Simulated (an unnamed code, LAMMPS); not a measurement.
# Glassy 55SiO2-45BaO (mol %) (107 atoms): from LDA to hybrid functionals

What does exact exchange change in glassy 55SiO2-45BaO (mol %) (107 atoms)?

Calculated with the unnamed code; Kohn-Sham DFT, PBE, PAW (set soft_2), plane waves.

### 1. Set-up

The cell holds 107 atoms: 23 Si, 19 Ba and 65 O. Cell: a = 12.124 Å, b = 12.124 Å, c = 12.124 Å, α = 90.0°, β = 90.0°, γ = 90.0°. 107 atoms (23 Si, 19 Ba, 65 O) placed at random at 3.99 g/cm³, melted at 4000 K for 10 ps at fixed volume with the Morse and Coulomb pair potential with partial charges (Pedone, Malavasi, Menziani, Cormack and Segre, J. Phys. Chem. B 110, 11780 (2006)). Quenched from 4000 K to 300 K at 100 K/ps and fixed volume, held 10 ps at zero pressure, then minimised at fixed cell.

Before any run, some limits are plain. The quench rate of 100 K/ps is orders of magnitude faster than experiment, which tends to freeze in extra defects. The starting topology of bonds comes from the classical model, and needn't be the one that DFT or experiment would give. The Brillouin zone is sampled at Γ only, in a cell whose shortest periodic width is 12 Å. The levels lack spin–orbit coupling, which is large for the heavy elements here.

### 2. The classical run that made the cell

A classical potential supplies the starting structure, since it reaches far longer times than DFT.

This step: classical MD, Morse and Coulomb pair potential with partial charges (Pedone, Malavasi, Menziani, Cormack and Segre, J. Phys. Chem. B 110, 11780 (2006)) (LAMMPS 22 Jul 2025 - Update 4).

The input, in.lmp:

```
# melt-quench of Si23Ba19O65
units metal
atom_style charge
boundary p p p
region box block 0 12.1382 0 12.1382 0 12.1382
create_box 3 box
mass 1 28.0850   # Si
mass 2 137.3270   # Ba
mass 3 15.9990   # O
create_atoms 1 random 23 378363 NULL overlap 1.5 maxtry 2000
create_atoms 2 random 19 378370 NULL overlap 1.5 maxtry 2000
create_atoms 3 random 65 378377 NULL overlap 1.5 maxtry 2000
pair_style hybrid/overlay pedone 5.5 coul/long 8.0
pair_coeff * * coul/long
pair_coeff 1 3 pedone 0.340554 2.006700 2.100000 1   # Si-O
pair_coeff 2 3 pedone 0.065011 1.547596 3.393410 5   # Ba-O
pair_coeff 3 3 pedone 0.042395 1.379316 3.618701 22   # O-O
set type 1 charge 2.4
set type 2 charge 1.2
set type 3 charge -1.2
kspace_style pppm 1.0e-4
neigh_modify delay 0 every 1 check yes
thermo_style custom step time temp pe press density
thermo_modify norm yes
timestep 0.002
thermo 100
min_style cg
minimize 1e-4 1e-4 200 2000
reset_timestep 0
velocity all create 4000 378364 mom yes dist gaussian
fix lim all nve/limit 0.05
fix lan all langevin 4000 4000 0.2 378365 zero yes
thermo 500
run 1000 post no
# [... 10 lines left out ...]
thermo 1666
fix md all npt temp 300 300 0.2 iso 0 0 2
run 5000 post no
unfix md
thermo 100
min_style cg
minimize 0 1e-3 2000 20000
write_dump all custom glass.dump id type xs ys zs modify sort id
```

Started as:

```
lmp -in in.lmp -log none -nocite
```

Numbers of over 12 decimals in the logs are rounded to 6 here.

Log:

```text
LAMMPS (22 Jul 2025 - Update 4)
Created orthogonal box = (0 0 0) to (12.1382 12.1382 12.1382)
Created 23 atoms
Created 19 atoms
Created 65 atoms
PPPM initialization ...
  G vector (1/distance) = 0.3723612
  grid = 12 12 12
  estimated relative force accuracy = 8.0962225e-05
   Step          Time           Temp          PotEng         Press         Density
         0   0              0              2.6702059      825093.66      3.9880425
       100   0.2            0             -13.607064      16273.31       3.9880425
       119   0.238          0             -13.652743      12728.959      3.9880425
Minimization stats:
  Stopping criterion = energy tolerance
  Energy initial, next-to-last, final =
      2.67020592058997  -13.6517932817265  -13.6527429871183
  Force two-norm initial, final = 367.32091 2.088833
  Iterations, force evaluations = 119 147
   Step          Time           Temp          PotEng         Press         Density
         0   0              4000          -13.652743      45462.028      3.9880425
       500   1              2192.4608     -13.390487      36411.957      3.9880425
      1000   2              1832.8872     -13.397985      55003.419      3.9880425
[... 2 lines left out ...]
      1666   3.332          4004.2027     -13.132263      62705.254      3.9880425
      2499   4.998          3585.0846     -13.152946      70316.178      3.9880425
      3332   6.664          4067.5129     -13.115951      50366.12       3.9880425
      4165   8.33           4153.0042     -13.172075      52822.771      3.9880425
      4998   9.996          3994.404      -13.10275       88889.384      3.9880425
[... 2 lines left out ...]
   Step          Time           Temp          PotEng         Press         Density
[... 12 lines left out ...]
   Step          Time           Temp          PotEng         Press         Density
[... 3 lines left out ...]
     28322   56.644         301.98711     -13.771164     -4233.49        4.0175415
     29500   59             348.06403     -13.770727     -3246.9967      4.0016138
   Step          Time           Temp          PotEng         Press         Density
     29500   59             348.06403     -13.770727     -3247.0301      4.0016138
     29518   59.036         348.06403     -13.809713     -1588.9489      4.0016138
Minimization stats:
  Stopping criterion = linesearch alpha is zero
  Energy initial, next-to-last, final =
     -13.7707274404279  -13.8097129088042  -13.8097129088042
  Force two-norm initial, final = 12.701239 0.6896896
  Iterations, force evaluations = 18 69
```

### 3. Plane-wave single point

This run is the reference for what follows, at a cutoff of 420 eV.

The input, input.yaml:

```yaml
crystal:
  lattice:
    - [12.12446, 0.0, 0.0]
    - [0.0, 12.12446, 0.0]
    - [0.0, 0.0, 12.12446]
  atoms:
    - { symbol: Si, position: [0.6303, 0.96925, 0.57977] }
    - { symbol: Si, position: [0.73601, 0.56485, 0.30095] }
    - { symbol: Si, position: [0.268, 0.6091, 0.86902] }
    - { symbol: Si, position: [0.33079, 0.22458, 0.97548] }
    - { symbol: Si, position: [0.30468, 0.20609, 0.33406] }
    - { symbol: Si, position: [0.13502, 0.38366, 0.42254] }
    - { symbol: Si, position: [0.70764, 0.16244, 0.82845] }
    - { symbol: Si, position: [0.58645, 0.21308, 0.59149] }
    - { symbol: Si, position: [0.09956, 0.91777, 0.19597] }
    - { symbol: Si, position: [0.73392, 0.60068, 0.94037] }
    - { symbol: Si, position: [0.27665, 0.55909, 0.31214] }
    - { symbol: Si, position: [0.55082, 0.09567, 0.02388] }
    - { symbol: Si, position: [0.06507, 0.68982, 0.30626] }
    - { symbol: Si, position: [0.12547, 0.15797, 0.84558] }
    - { symbol: Si, position: [0.55647, 0.55259, 0.11651] }
    - { symbol: Si, position: [0.73756, 0.5634, 0.56618] }
    - { symbol: Si, position: [0.96903, 0.47322, 0.2298] }
    - { symbol: Si, position: [0.90355, 0.02818, 0.92543] }
    - { symbol: Si, position: [0.31834, 0.95758, 0.34382] }
    - { symbol: Si, position: [0.88951, 0.04808, 0.60167] }
    - { symbol: Si, position: [0.31393, 0.46094, 0.08094] }
    - { symbol: Si, position: [0.29773, 0.79821, 0.56069] }
    - { symbol: Si, position: [0.87999, 0.06567, 0.1888] }
    - { symbol: Ba, position: [0.03058, 0.68018, 0.0087] }
    - { symbol: Ba, position: [0.49934, 0.44387, 0.4584] }
    - { symbol: Ba, position: [0.7897, 0.82257, 0.75991] }
    - { symbol: Ba, position: [0.59172, 0.09639, 0.31938] }
    - { symbol: Ba, position: [0.37514, 0.83896, 0.07246] }
    - { symbol: Ba, position: [0.91206, 0.36604, 0.75599] }
    - { symbol: Ba, position: [0.87009, 0.28711, 0.45042] }
    - { symbol: Ba, position: [0.08132, 0.22961, 0.11606] }
    - { symbol: Ba, position: [0.13602, 0.87039, 0.7992] }
    - { symbol: Ba, position: [0.50209, 0.71508, 0.73585] }
    - { symbol: Ba, position: [0.02641, 0.6051, 0.61856] }
    - { symbol: Ba, position: [0.26837, 0.36399, 0.68663] }
    - { symbol: Ba, position: [0.71106, 0.82974, 0.0983] }
    - { symbol: Ba, position: [0.41718, 0.05844, 0.75609] }
    - { symbol: Ba, position: [0.14551, 0.03288, 0.53823] }
    - { symbol: Ba, position: [0.84573, 0.84016, 0.4154] }
    - { symbol: Ba, position: [0.5569, 0.41252, 0.81032] }
    - { symbol: Ba, position: [0.52709, 0.74805, 0.35841] }
    - { symbol: Ba, position: [0.75823, 0.33184, 0.09361] }
    - { symbol: O, position: [0.20072, 0.26945, 0.40096] }
    - { symbol: O, position: [0.26275, 0.18185, 0.21676] }
    - { symbol: O, position: [0.64001, 0.52472, 0.01006] }
    - { symbol: O, position: [0.18144, 0.09622, 0.74645] }
    - { symbol: O, position: [0.30868, 0.875, 0.44706] }
    - { symbol: O, position: [0.75144, 0.2713, 0.88156] }
    - { symbol: O, position: [0.79322, 0.53581, 0.84761] }
    - { symbol: O, position: [0.08616, 0.38618, 0.54055] }
    - { symbol: O, position: [0.10276, 0.28216, 0.82537] }
    - { symbol: O, position: [0.87758, 0.18736, 0.23203] }
    - { symbol: O, position: [0.14016, 0.8795, 0.07947] }
    - { symbol: O, position: [0.19786, 0.66712, 0.30738] }
    - { symbol: O, position: [0.40017, 0.58069, 0.31929] }
    - { symbol: O, position: [0.79446, 0.98511, 0.23912] }
    - { symbol: O, position: [0.9557, 0.95402, 0.66644] }
    - { symbol: O, position: [0.14601, 0.61246, 0.81866] }
    - { symbol: O, position: [0.04161, 0.80934, 0.25443] }
    - { symbol: O, position: [0.70209, 0.55462, 0.42977] }
    - { symbol: O, position: [0.35577, 0.54273, 0.79941] }
    - { symbol: O, position: [0.60074, 0.12208, 0.89913] }
    - { symbol: O, position: [0.74908, 0.68976, 0.27761] }
    - { symbol: O, position: [0.37606, 0.69694, 0.54812] }
    - { symbol: O, position: [0.01639, 0.09379, 0.8933] }
    - { symbol: O, position: [0.5311, 0.67822, 0.12433] }
    - { symbol: O, position: [0.00159, 0.668, 0.41277] }
    - { symbol: O, position: [0.66449, 0.70015, 0.89112] }
    - { symbol: O, position: [0.97026, 0.41362, 0.11793] }
    - { symbol: O, position: [0.62377, 0.89966, 0.47326] }
    - { symbol: O, position: [0.93481, 0.04862, 0.47649] }
    - { symbol: O, position: [0.31834, 0.08289, 0.39341] }
    - { symbol: O, position: [0.59565, 0.9156, 0.69094] }
    - { symbol: O, position: [0.92124, 0.89953, 0.923] }
    - { symbol: O, position: [0.00926, 0.01495, 0.19718] }
    - { symbol: O, position: [0.17111, 0.77593, 0.58167] }
    - { symbol: O, position: [0.37912, 0.26449, 0.85943] }
    - { symbol: O, position: [0.41296, 0.27114, 0.34623] }
    [... 23 atom lines left out ...]
    - { symbol: O, position: [0.02312, 0.59397, 0.22064] }
    - { symbol: O, position: [0.4785, 0.27975, 0.619] }
    - { symbol: O, position: [0.20394, 0.94447, 0.27466] }
    - { symbol: O, position: [0.62662, 0.53853, 0.63116] }
    - { symbol: O, position: [0.65568, 0.19598, 0.7084] }
    - { symbol: O, position: [0.42406, 0.14258, 0.0205] }
kpoints:
  mp_grid: { grid: [1, 1, 1] }
hamiltonian:
  xc: pbe
scf:
  occupations: { method: fermi_dirac, width: 0.025 }
output:
  forces: true
  stress: true
  populations: true
  dos:
    method: { smearing: { sigma: 0.08 } }
    de: 0.1
    projected: { site_lists: { Ba: [Ba], O: [O], Si: [Si] } }
  eigenvalues: true
  write_density: true
  write_potential: true
  volumetric_format: npy
```

Started as:

```
dft run input.yaml --threads 4 --pin off --max-ram 8192MiB --backend cpu --events-out ev --progress --plain --runs-dir out
```

Log:

```text
Engine: dft, aarch64-unknown-linux-gnu
Pseudopotentials: kind: paw
Pseudopotential: Si, paw, valence charge 4, recommended cutoff 420 eV (normal), Si.paw
Pseudopotential: Ba, paw, valence charge 10, recommended cutoff 420 eV (normal), Ba.paw
Pseudopotential: O, paw, valence charge 6, recommended cutoff 420 eV (normal), O.paw
[... 5 lines on functional and potentials left out ...]
Crystal: 107 atoms, lattice volume = 1782.326 Å³
Basis set: ecut = 420 eV, 34889 PW (Γ), exchange–correlation on 180×180×180 points (8 copies of the dense FFT grid, shifted against one another)
Bands: 443, of which v1, the nominal top of the filled ones, is band 336 counted from 1 (335 counted from 0)
Symmetry: 1 space group operations
Space group: P1 (ITA 1), of the structure as read, at distance tolerance 1.2e-4 Å
k-points: 1
[... 7 lines on functional and potentials left out ...]
Initial density: superposition of atomic densities (neutral atoms: chi_scale 0, normalization atom), corrected by the library's trained network
Initial wavefunctions: pseudopotential atomic-orbital guess
Functional: x = pbe(κ = 0.804, μ = 0.219515), c = pbe(β = 0.066725)
SCF iter   1: F=—  HF=-164687.503383 eV  |F-HF|=—  |Δ(HF+E_count)|=         —  Δρ=1.82e-3  dr2=7.69e-2  ethr=1.77e-3  ⟨swp⟩=7.0  Hψ=2217  notcnv=0  defer=63
preconditioner: auto → Resta (q_TF=auto, 2.319 Å⁻¹)  ε∞=3.6  [insulator: Δε(μ)=2.754 eV  Ē_g=13.859 eV  σ=0.025 eV  W_gap=1.00  n_scr=388 (ndim 8)  ℏωp=22.1 eV  f_vac=0.092  D(μ)=0.00/eV (n_scr^D=0)  ε∞_Penn≈3.6]
SCF iter   2: F=—  HF=-164687.510984 eV  |F-HF|=—  |Δ(HF+E_count)|=   7.60e-3  Δρ=9.78e-4  dr2=1.88e-2  ethr=1.14e-5  ⟨swp⟩=2.0  Hψ=849  notcnv=0  defer=103
SCF iter   3: F=—  HF=-164687.517073 eV  |F-HF|=—  |Δ(HF+E_count)|=   6.09e-3  Δρ=4.47e-4  dr2=5.35e-3  ethr=2.79e-6  ⟨swp⟩=2.0  Hψ=632  notcnv=0  defer=103
SCF iter   4: F=—  HF=-164687.518093 eV  |F-HF|=—  |Δ(HF+E_count)|=   1.02e-3  Δρ=1.35e-4  dr2=4.29e-4  ethr=7.96e-7  ⟨swp⟩=2.0  Hψ=609  notcnv=0  defer=103
SCF iter   5: F=—  HF=-164687.518344 eV  |F-HF|=—  |Δ(HF+E_count)|=   2.50e-4  Δρ=1.21e-4  dr2=2.09e-4  ethr=6.39e-8  ⟨swp⟩=2.0  Hψ=658  notcnv=0  defer=103
SCF iter   6: F=—  HF=-164687.518329 eV  |F-HF|=—  |Δ(HF+E_count)|=   1.50e-5  Δρ=2.38e-5  dr2=1.09e-5  ethr=3.12e-8  ⟨swp⟩=2.0  Hψ=651  notcnv=0  defer=103
SCF iter   7: F=—  HF=-164687.521721 eV  |F-HF|=—  |Δ(HF+E_count)|=   3.39e-3  Δρ=1.07e-5  dr2=2.02e-6  ethr=1.62e-9  ⟨swp⟩=2.0  Hψ=760  notcnv=0  defer=103
SCF iter   8: F=—  HF=-164687.521723 eV  |F-HF|=—  |Δ(HF+E_count)|=   1.55e-6  Δρ=7.78e-6  dr2=9.18e-7  ethr=3.00e-10  ⟨swp⟩=2.0  Hψ=657  notcnv=0  defer=103
SCF iter   9: F=-164687.521723 eV  HF=-164687.521723 eV  |F-HF|=3.40e-8  |Δ(HF+E_count)|=   9.97e-8  Δρ=1.62e-6  dr2=4.95e-8  ethr=1.49e-11  ⟨swp⟩=18.0  Hψ=4236  notcnv=0
SCF 1 converged in 9 iterations: F = -164687.521723 eV  dr2 = 4.95e-8
  greatest PAW one-centre occupation: 0.955 electrons in one spin orbital (limit 2), on the Ba atom at site 25 (counted from 0), in its partial waves of l = 0
SCF converged after 9 iterations
Free energy (F): -164687.521723 eV
Harris-Foulkes:  -164687.521723 eV  (|F-HF|=3.40e-8)
Internal energy: -164687.521723 eV  (E = F + TS)
E sigma→0 (E₀):  -164687.521723 eV
Fermi energy:    7.280469 eV
--- Per-component energies (eV) ---
  E_band       = -2082.482001
  E_kinetic    = 15842.025347
  E_local      = -37782.839803  (includes V_loc(G=0)·N_el)
  E_nonlocal   = 4774.599687
  E_hartree    = 14041.934224
  E_xc         = -9348.655487
  E_vxc        = -9888.139966  (∫ρ·V_xc dr)
  E_paw        = -121406.631449  (= ΣΔE_a)
  E_vpaw       = -3112.154669  (= ΣTr[D̂ρ^β])
  E_aug_tail   = 0.164758  (compensation charges beyond the density's cutoff)
  E_ewald      = -30808.118999
  E_smearing   = -0.000000  (= −TS)
  E_closure    = 0.000000  (closes the sum)
  Σ components = -164687.521723   (vs F -164687.521723, Δ=0.00e0)
--- Forces (eV/Å), atoms counted from 1 ---
  atom   1  Si     1.36200922     1.50307393     0.47038210
  atom   2  Si     0.07314819     0.09711887    -0.22607287
  atom   3  Si     0.13675806    -0.34165905     0.57130715
  atom   4  Si     0.59859371     0.43512038    -1.44057912
  atom   5  Si    -0.92168175     0.06566679    -0.29741769
  atom   6  Si     1.06671119     0.25886691    -2.05164371
  atom   7  Si    -0.43625703    -0.73313942     0.31853061
  atom   8  Si     0.65271191    -1.34176532     0.93633524
  atom   9  Si     0.44852970    -0.46102981     0.24125270
  atom  10  Si    -0.35308337     0.53492965     0.62433482
  atom  11  Si    -2.07164166    -0.62574846    -1.08310101
  atom  12  Si     0.21484224     1.36473966    -0.96542661
  atom  13  Si     1.58378939    -0.82530033    -0.35981473
  atom  14  Si    -0.01006119    -0.16354263     0.61299556
[...]
atom 106  O      0.24806027     0.14752768     0.31700553
  atom 107  O     -0.63573409    -0.85450845     0.69540186
  max |Σ_I F_I| component: 5.54e-5 eV/Å
--- Stress (GPa, compression-positive) ---
        2.973537       1.223941      -0.728740
        1.223941       4.227754       0.054228
       -0.728741       0.054227       4.869479
  P = ⅓ Tr σ = 4.0236 GPa (40.236 kbar)
--- Band table (eV) ---
  k-point 0: bands = ["-21.1031", "-20.9358", "-20.8544", "-20.8339", [... 427 levels ...], "13.2211", "13.2402", "13.2788", "13.2938", "13.3186", "13.3476", "13.4275", "13.4361", "13.4424", "13.5054", "13.5144", "13.5853"]
--- Löwdin populations: 107 sites ---
  site symbol       q [e]
     0     Si      2.4056
     1     Si      2.3442
     2     Si      2.4359
[...]
106      O      6.8122
  spilling = 0.014940 (of n_electrons = 672.000000)
```

The job ended after 32 s (4 threads of Arm Neoverse V2, shared host; peak memory 2.5 GiB).

Reading the cycles: dr2 is the Hartree energy of the density residual (eV), the measure of convergence; HF is the Harris–Foulkes estimate of the energy, which meets the free energy F at convergence.

Read from the output:

| Quantity | Value |
| --- | --- |
| free energy | -164687.5217 eV |
| free energy per atom | -1539.1357 eV/atom |
| SCF cycles | 9 |
| pressure | 4.024 GPa |
| r.m.s. force component | 1.158 eV/Å |
| longest force | 3.536 eV/Å |
| Fermi energy | 7.28 eV |
| gap (highest filled to lowest empty level) | 2.643 eV |
| spilling of the projection | 0.01494 |

The r.m.s. force component of 1.2 eV/Å and the pressure of 4.0 GPa set the scale for the differences below.

[end of part 1 of 3]

[Logs are printed without paths, hosts, clocks, repeated set-up lines and the standing remarks that a program may print on its own settings, such as how far it seeks lower states.]

[Hosts, paths, dates, database ids (printed as entryN), source tags and the programs' standing remarks are cut or masked in the printed files.]
